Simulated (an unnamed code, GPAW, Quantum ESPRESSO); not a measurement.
# Angle-resolved view of the (110) face of bcc Rb (4-atom slab), part 2 of 7

Aim: the bands that angle-resolved photoemission would see on the (110) face of bcc Rb (4-atom slab), and the vacuum level.

unnamed code, Quantum ESPRESSO 7.5 and GPAW 26.7.0; DFT, PBE, plane-wave PAW, default files, scalar-relativistic (the session's first sound run).

So far, work function, upper face (eV): step 3 (relaxing the atoms) 2.26.

### 4. Bands by layer (continued)

A(k,E), total over k along the path and E. Zero: Fermi level.

Ten even steps from '_' (0.0 eV⁻¹) to '@' (8.2 eV⁻¹), each cell a mean:
```
##**++**++++**####==--::..::==**####====**++++**####++--::..
@@==::==##====++==++**==----==##@@@@**==--++++--++====##++--
--====**==####++****++++==++**++::::++++++++**%%++++##++++==
==####**##==::::::--++==++==--++####==**++++++::::::::++====
++**%%%%==::::::::::==++++++++++--==##****++::::::::::--++++
##%%##::..::::::::::::====--==::::::::++==::::::::::::..--==
::....::....______..::--##++::::::::::==--::::________::::**
______::::..::::::..::--..::--::::--::__::::....::::....::::
________--::::....::::..____..::::..______::::::....::::::__
__________::::..::--..______________________::::..::::::____
____________::--::____________________________::----..______
____________________________________________________________
____________________________________________________________
____________________________________________________________
____________________________________________________________
____________________________________________________________
____________________________________________________________
____________________________________________________________
____________________________________________________________
____________________________________________________________
____________________________________________________________
____________________________________________________________
```
Columns: k along the path (Å⁻¹) from 0 to 4.22 (not evenly spaced); rows upwards: E (eV) from -7.7 to 3.60.

A(k,E), top over k along the path and E. Zero: Fermi level.

Ten even steps from '_' (0.00 eV⁻¹) to '@' (2.18 eV⁻¹), each cell a mean:
```
++++==**++++++++++==--..__..--**##**====++++====++++==--::..
@@**::++**--==++++==++++++++++##%%%%%%==--====--++++==++==++
--==**##==**++--==++++==----++==::..++****++++**----++==++--
**@@@@**##--......--++==++====++####==**++++==::....::==++++
==++##%%==::::::::::==********==----##**##++::::::::::--****
**##**::::::::::::::::========::::::::++==::::::::::::::--==
..__..::....______..::--**++::::::::------::..________::::++
______::::..........::--..::--::----::__..--..........::::::
________--::::..::::::________....________::::::..::::::..__
__________::::::::::..______________________::--::::--..____
____________..::::____________________________..::::..______
____________________________________________________________
____________________________________________________________
____________________________________________________________
____________________________________________________________
____________________________________________________________
____________________________________________________________
____________________________________________________________
____________________________________________________________
____________________________________________________________
____________________________________________________________
____________________________________________________________
```
Columns: k along the path (Å⁻¹) from 0 to 4.22 (not evenly spaced); rows upwards: E (eV) from -7.7 to 3.60.

A(k,E), middle over k along the path and E. Zero: Fermi level.

Ten even steps from '0' (0.00 eV⁻¹) to '9' (1.84 eV⁻¹), each cell a mean:
```
975544676300003465235435774100
721243344552111598443343444631
432456645545777623633566446456
055674111353334466555641111443
899942111245354534656521111344
698211111113534111365111111134
312211000114653333254210000126
000321121123242112312221221223
000031222221001332000312222120
000013010220000000000031111300
000001333100000000000003332000
000000000000000000000000000000
000000000000000000000000000000
000000000000000000000000000000
000000000000000000000000000000
000000000000000000000000000000
000000000000000000000000000000
000000000000000000000000000000
000000000000000000000000000000
000000000000000000000000000000
000000000000000000000000000000
000000000000000000000000000000
```
Columns: k along the path (Å⁻¹) from 0 to 4.22 (not evenly spaced); rows upwards: E (eV) from -7.7 to 3.60.

Peaks of A(k,E) at the labelled points: for each region the eleven nearest the zero at most, each over 6 % of that point's highest, and the highest may be left out; weight and spread sum the levels within three half widths or 0.3 eV, so near peaks share levels. Peaks of the spectral function, the first 40 of 126 rows:

| point | weight on | E (eV) | A (1/eV) | weight near the peak | rms spread of levels (eV) |
| --- | --- | --- | --- | --- | --- |
| (½,0) | total | 0.36 | 6.659 | 1 | 0 |
| (½,0) | total | 0.72 | 7.848 | 3 | 0.091 |
| (½,0) | total | 0.84 | 9.274 | 5 | 0.159 |
| (½,0) | total | 0.92 | 9.166 | 5 | 0.159 |
| (½,0) | total | 1.12 | 14.21 | 5 | 0.149 |
| (½,0) | total | 1.26 | 8.255 | 3 | 0.066 |
| (½,0) | total | 1.76 | 12.77 | 2 | 0.007 |
| (½,0) | total | 2.6 | 9.076 | 4 | 0.117 |
| (½,0) | total | 2.66 | 9.423 | 4 | 0.117 |
| (½,0) | total | 2.86 | 12.61 | 5 | 0.138 |
| (½,0) | total | 2.96 | 9.923 | 6 | 0.187 |
| (½,0) | top | 0.36 | 1.046 | 0.151 | 0 |
| (½,0) | top | 0.72 | 2.45 | 0.755 | 0.1 |
| (½,0) | top | 0.84 | 1.699 | 1.251 | 0.169 |
| (½,0) | top | 0.92 | 2.231 | 1.251 | 0.169 |
| (½,0) | top | 1.12 | 3.47 | 1.051 | 0.134 |
| (½,0) | top | 1.24 | 1.448 | 0.644 | 0.058 |
| (½,0) | top | 1.76 | 5.782 | 0.917 | 0.007 |
| (½,0) | top | 2.6 | 2.485 | 1.118 | 0.12 |
| (½,0) | top | 2.86 | 3.974 | 1.388 | 0.136 |
| (½,0) | top | 2.96 | 2.734 | 1.479 | 0.166 |
| (½,0) | top | 3.2 | 2.696 | 0.673 | 0.109 |
| (½,0) | middle | 0.36 | 2.468 | 0.38 | 0 |
| (½,0) | middle | 0.84 | 2.932 | 1.255 | 0.144 |
| (½,0) | middle | 1.12 | 4.965 | 1.54 | 0.155 |
| (½,0) | middle | 1.26 | 2.8 | 1.078 | 0.067 |
| (½,0) | middle | 2.68 | 2.977 | 0.961 | 0.149 |
| (½,0) | middle | 2.96 | 2.237 | 1.509 | 0.215 |
| (½,0) | middle | 3.18 | 4.646 | 1.065 | 0.11 |
| (½,0) | middle | 3.56 | 2.589 | 0.605 | 0.08 |
| Γ | total | -1.88 | 6.313 | 1 | 0 |
| Γ | total | -1.54 | 6.532 | 1 | 0 |
| Γ | total | -0.98 | 6.464 | 1 | 0 |
| Γ | total | -0.28 | 6.404 | 1 | 0 |
| Γ | total | 0.72 | 6.418 | 1 | 0 |
| Γ | total | 1.1 | 6.459 | 1 | 0 |
| Γ | total | 1.66 | 6.435 | 1 | 0 |
| Γ | total | 2.38 | 9.103 | 3 | 0.124 |
| Γ | total | 2.42 | 9.254 | 3 | 0.124 |
| Γ | total | 2.66 | 7.322 | 4 | 0.184 |

The DOS has structure finer than the step of the table below, so its rows give means over 1 eV, whole bins alone (the curve runs from -30.0 to 3.33 eV). Peaks (eV: height): total -29.0: 20.1, -13.1: 59.9, 2.7: 11.6; Rb 4p -13.1: 59.7; Rb 5s 0.3: 3.71; Rb 5p* 1.8: 8.71, 2.7: 11.2; Rb 4s -29.0: 20.1.

* holds the states left over by the projection beside any projected weight of its own. Table of DOS by E, zero at the Fermi level; means over each step; values in states/eV/cell:

| E (eV) | total | Rb 4p | Rb 5s | Rb 5p* | Rb 4s |
| --- | --- | --- | --- | --- | --- |
| -29 | 7.99 | 9.9e-5 | 0.0320 | 0 | 7.96 |
| -28 | 0.00703 | 0 | 3.3e-5 | 0 | 0.00700 |
| -27 | 0 | 0 | 0 | 0 | 0 |
| -26 | 0 | 0 | 0 | 0 | 0 |
| -25 | 0 | 0 | 0 | 0 | 0 |
| -24 | 0 | 0 | 0 | 0 | 0 |
| -23 | 0 | 0 | 0 | 0 | 0 |
| -22 | 0 | 0 | 0 | 0 | 0 |
| -21 | 0 | 0 | 0 | 0 | 0 |
| -20 | 0 | 0 | 0 | 0 | 0 |
| -19 | 0 | 0 | 0 | 0 | 0 |
| -18 | 0 | 0 | 0 | 0 | 0 |
| -17 | 0 | 0 | 0 | 0 | 0 |
| -16 | 0 | 0 | 0 | 0 | 0 |
| -15 | 0 | 0 | 0 | 0 | 0 |
| -14 | 0.0207 | 0.0207 | 5.7e-5 | 0 | 0 |
| -13 | 24.0 | 23.9 | 0.0630 | 0 | 0 |
| -12 | 0.00213 | 0.00213 | 0 | 0 | 0 |
| -11 | 0 | 0 | 0 | 0 | 0 |
| -10 | 0 | 0 | 0 | 0 | 0 |
| -9 | 0 | 0 | 0 | 0 | 0 |
| -8 | 0 | 0 | 0 | 0 | 0 |
| -7 | 0 | 0 | 0 | 0 | 0 |
| -6 | 0 | 0 | 0 | 0 | 0 |
| -5 | 0 | 0 | 0 | 0 | 0 |
| -4 | 0 | 0 | 0 | 0 | 0 |
| -3 | 0 | 0 | 0 | 0 | 0 |
| -2 | 0.351 | 0 | 0.347 | 0.00371 | 0 |
| -1 | 2.01 | 0 | 1.96 | 0.0518 | 0 |
| 0 | 3.66 | 0 | 3.24 | 0.414 | 0 |
| 1 | 6.83 | 0 | 1.35 | 5.48 | 0 |
| 2 | 8.43 | 0 | 0.345 | 8.09 | 0 |

This run's widths, added to any smearing of the DOS itself: Gaussian 0.2 eV, Lorentzian 0.1 eV plus 0.05 an eV of depth. Intensity against binding energy, zero at the Fermi level; values in % of the maximum within 13 eV:

| binding energy (eV) | 21.2 eV | 150 eV | 1253.6 eV | 1486.7 eV | 5414.7 eV |
| --- | --- | --- | --- | --- | --- |
| -1 | 1.15 | 0.147 | 0.116 | 0.117 | 0.154 |
| 0 | 61.8 | 1.64 | 0.801 | 0.839 | 1.68 |
| 1 | 60.9 | 1.82 | 0.876 | 0.919 | 1.85 |
| 2 | 8.31 | 0.403 | 0.265 | 0.272 | 0.429 |
| 3 | 0.714 | 0.230 | 0.199 | 0.200 | 0.238 |
| 4 | 0.299 | 0.261 | 0.234 | 0.236 | 0.270 |
| 5 | 0.167 | 0.317 | 0.289 | 0.291 | 0.325 |
| 6 | 0.107 | 0.399 | 0.370 | 0.372 | 0.408 |
| 7 | 0.0747 | 0.526 | 0.494 | 0.496 | 0.535 |
| 8 | 0.0551 | 0.733 | 0.698 | 0.700 | 0.742 |
| 9 | 0.0424 | 1.11 | 1.07 | 1.07 | 1.12 |
| 10 | 0.0336 | 1.90 | 1.86 | 1.86 | 1.91 |
| 11 | 0.0273 | 4.07 | 4.03 | 4.03 | 4.09 |
| 12 | - | 14.5 | 14.6 | 14.6 | 14.7 |
| 13 | - | 103 | 102 | 102 | 102 |
| 14 | - | 18.4 | 17.6 | 17.6 | 17.6 |
| 15 | - | 4.68 | 4.48 | 4.48 | 4.56 |
| 16 | - | 2.15 | 2.03 | 2.03 | 2.14 |
| 17 | - | 1.30 | 1.19 | 1.19 | 1.32 |
| 18 | - | 0.933 | 0.814 | 0.821 | 0.972 |
| 19 | - | 0.763 | 0.627 | 0.635 | 0.820 |
| 20 | - | 0.696 | 0.534 | 0.544 | 0.773 |
| 21 | - | 0.701 | 0.499 | 0.513 | 0.802 |
| 22 | - | 0.772 | 0.513 | 0.531 | 0.908 |
| 23 | - | 0.930 | 0.581 | 0.604 | 1.12 |
| 24 | - | 1.23 | 0.729 | 0.763 | 1.50 |
| 25 | - | 1.80 | 1.03 | 1.08 | 2.23 |
| 26 | - | 3.02 | 1.69 | 1.78 | 3.78 |
| 27 | - | 6.25 | 3.46 | 3.66 | 7.90 |
| 28 | - | 18.1 | 10.0 | 10.6 | 23.1 |
| 29 | - | 43.7 | 23.6 | 24.9 | 54.4 |

Maxima picked by a test of local sharpness, so broad peaks and shoulders can be missing; peaks within 0.45 eV of a curve's cut are left out. Valence peaks, by row:

| photon energy (eV) | binding energy (eV) | height (% of the maximum within 13 eV) | main shell | its share (%) |
| --- | --- | --- | --- | --- |
| 21.2 | 0.2 | 100 | Rb 5s | 85.49 |
| 150 | 29 | 43.86 | Rb 4s | 99.82 |
| 150 | 13.05 | 105.1 | Rb 4p | 99.86 |
| 1254 | 28.95 | 23.69 | Rb 4s | 99.69 |
| 1254 | 13.05 | 103.7 | Rb 4p | 99.93 |
| 1487 | 28.95 | 25.06 | Rb 4s | 99.71 |
| 1487 | 13.05 | 103.6 | Rb 4p | 99.92 |
| 5415 | 28.95 | 54.7 | Rb 4s | 99.86 |
| 5415 | 13.05 | 103.5 | Rb 4p | 99.83 |

From the Fermi level. Planar mean, electrostatic potential against z:

| z (Å) | planar mean, electrostatic potential (eV) |
| --- | --- |
| 0 | 2.26 |
| 1 | 2.26 |
| 2 | 2.26 |
| 3 | 2.26 |
| 4 | 2.24 |
| 5 | 2.13 |
| 6 | 1.71 |
| 7 | -0.0862 |
| 8 | -8.94 |
| 9 | 0.247 |
| 10 | 1.81 |
| 11 | 0.0424 |
| 12 | -8.74 |
| 13 | 0.360 |
| 14 | 1.79 |
| 15 | -0.124 |
| 16 | -8.70 |
| 17 | 0.497 |
| 18 | 1.80 |
| 19 | -0.299 |
| 20 | -8.59 |
| 21 | 0.299 |
| 22 | 1.79 |
| 23 | 2.15 |
| 24 | 2.24 |
| 25 | 2.26 |
| 26 | 2.26 |
| 27 | 2.26 |

Sums over each group's atoms; left-over states aren't shared out by site. Site centres, by row:

| group | element | shell | occupied states | centre of occupied part (eV) | centre up to the window's top (eV) |
| --- | --- | --- | --- | --- | --- |
| layer 1 | Rb | 4s | 1.993 | -29.05 | -29.05 |
| layer 1 | Rb | 5s | 0.9816 | -1.06 | -0.1286 |
| layer 1 | Rb | 4p | 5.986 | -13.14 | -13.14 |
| layer 2 | Rb | 4s | 1.991 | -28.87 | -28.87 |
| layer 2 | Rb | 5s | 0.9836 | -1.244 | -0.282 |
| layer 2 | Rb | 4p | 5.982 | -12.96 | -12.96 |
| layer 3 | Rb | 4s | 1.991 | -28.87 | -28.87 |
| layer 3 | Rb | 5s | 0.9836 | -1.244 | -0.282 |
| layer 3 | Rb | 4p | 5.982 | -12.96 | -12.96 |
| other layers | Rb | 4s | 1.993 | -29.05 | -29.05 |
| other layers | Rb | 5s | 0.9816 | -1.06 | -0.1286 |
| other layers | Rb | 4p | 5.986 | -13.14 | -13.14 |

The spectra weight each projected shell by its atomic cross section (Dirac–Hartree–Slater) and angular factor, for linear light with the analyser at 30° from the polarisation. Broadening, on top of any smearing of the DOS itself: a Gaussian of 0.2 eV and a Lorentzian of 0.1 eV plus 0.05 times the binding energy (full widths), Fermi edge at 20 K. Each atom is damped by exp[−depth/(λ cos θ)], θ = 30° from the normal, λ from the universal curve. Curves are cut 10 eV under the photon energy, above any shell that the free atom's threshold puts out of reach, or at the lower edge of the window: 11.2 eV at 21.2 eV, 30 eV at 150 eV, 30 eV at 1253.6 eV, 30 eV at 1486.7 eV and 30 eV at 5414.7 eV. A star in tables and legends marks shells that hold the states left over by the projection (0.3 % of the filled ones), a stand-in for orbitals that the files don't project on. Dipole terms alone, which is rough above 3 keV; no background, satellites or final-state effects.

Share of each shell in the spectrum's area (%), by photon energy:

| shell | 21.2 eV | 150 eV | 1253.6 eV | 1486.7 eV | 5414.7 eV |
| --- | --- | --- | --- | --- | --- |
| Rb 4s | 0.0 | 37.5 | 25.0 | 26.0 | 43.2 |
| Rb 5s | 90.7 | 1.5 | 0.8 | 0.9 | 1.4 |
| Rb 4p | 0.0 | 61.0 | 74.2 | 73.1 | 55.4 |
| Rb 5p* | 9.3 | 0.0 | 0.0 | 0.0 | 0.0 |

Regions along c: top from 17.9 to 23.9 Å, middle from 12.0 to 15.9 Å.

States with weight above 0.08 nearest the zero at (½,0) of the zone, within the window kept, -1.9 to 3.6 eV (levels that the program groups as degenerate share a row):

| E (eV) | weight, total | weight, top | weight, middle |
| --- | --- | --- | --- |
| 0.36 | 1.00 | 0.15 | 0.38 |
| 0.71 | 1.00 | 0.35 | 0.07 |
| 0.84 | 1.00 | 0.14 | 0.41 |
| 0.93 | 1.00 | 0.27 | 0.06 |
| 1.11 | 1.00 | 0.15 | 0.51 |
| 1.12 | 1.00 | 0.34 | 0.21 |
| 1.26 | 1.00 | 0.15 | 0.35 |
| 1.75 | 1.00 | 0.46 | 0.01 |
| 1.77 | 1.00 | 0.46 | 0.02 |
| 2.59 | 1.00 | 0.31 | 0.17 |

States with weight above 0.08 nearest the zero at Γ of the zone, within the window kept, -1.9 to 3.6 eV (levels that the program groups as degenerate share a row):

| E (eV) | weight, total | weight, top | weight, middle |
| --- | --- | --- | --- |
| -1.89 | 1.00 | 0.15 | 0.38 |
| -1.54 | 1.00 | 0.34 | 0.05 |
| -0.98 | 1.00 | 0.32 | 0.30 |
| -0.28 | 1.00 | 0.22 | 0.20 |
| 0.71 | 1.00 | 0.31 | 0.15 |
| 1.11 | 1.00 | 0.33 | 0.13 |
| 1.67 | 1.00 | 0.18 | 0.14 |
| 2.36 | 1.00 | 0.13 | 0.06 |
| 2.43 | 1.00 | 0.19 | 0.20 |
| 2.65 | 1.00 | 0.18 | 0.33 |

States with weight above 0.08 nearest the zero at (0,½) of the zone, within the window kept, -1.9 to 3.6 eV (levels that the program groups as degenerate share a row):

| E (eV) | weight, total | weight, top | weight, middle |
| --- | --- | --- | --- |
| 0.06 | 2.00 | 0.27 | 0.84 |
| 0.27 | 2.00 | 0.65 | 0.12 |
| 0.92 | 2.00 | 0.63 | 0.59 |
| 1.40 | 2.00 | 0.64 | 0.29 |
| 1.81 | 2.00 | 0.57 | 0.29 |
| 2.41 | 2.00 | 0.28 | 0.78 |
| 2.70 | 2.00 | 0.79 | 0.07 |

States with weight above 0.08 nearest the zero at (½,½) of the zone, within the window kept, -1.9 to 3.6 eV (levels that the program groups as degenerate share a row):

| E (eV) | weight, total | weight, top | weight, middle |
| --- | --- | --- | --- |
| 0.06 | 2.00 | 0.27 | 0.84 |
| 0.27 | 2.00 | 0.65 | 0.12 |
| 0.92 | 2.00 | 0.63 | 0.59 |
| 1.40 | 2.00 | 0.64 | 0.29 |
| 1.81 | 2.00 | 0.57 | 0.29 |
| 2.41 | 2.00 | 0.28 | 0.78 |
| 2.70 | 2.00 | 0.79 | 0.07 |

The largest force component on a free atom is 0.009 eV/Å, so the atoms are at rest for these settings too. At the Fermi level the DOS is 3.81 states/eV a cell, and on the broadened curves Rb 5s holds 91 % of the total there.

Run time: 20 s on 4 threads of Intel Xeon Platinum 8488C (Sapphire Rapids), shared host (unnamed code, SCF, states at listed k-points, fields at the nuclei and DOS, PBE, Rb, 4 atoms, k-mesh 14×14×1, cutoff 420 eV).

(Continued in part 3 of 7.)

[Logs are printed without paths, hosts, clocks, repeated set-up lines and the standing remarks that a program may print on its own settings, such as how far it seeks lower states.]

[Hosts, paths, dates, database ids (printed as entryN), source tags and the programs' standing remarks are cut or masked in the printed files.]

[Maps of the electrostatic potential energy from the unnamed code leave out the sawtooth potential of an applied field or a dipole correction, so their vacuum need not be flat; work functions include it.]
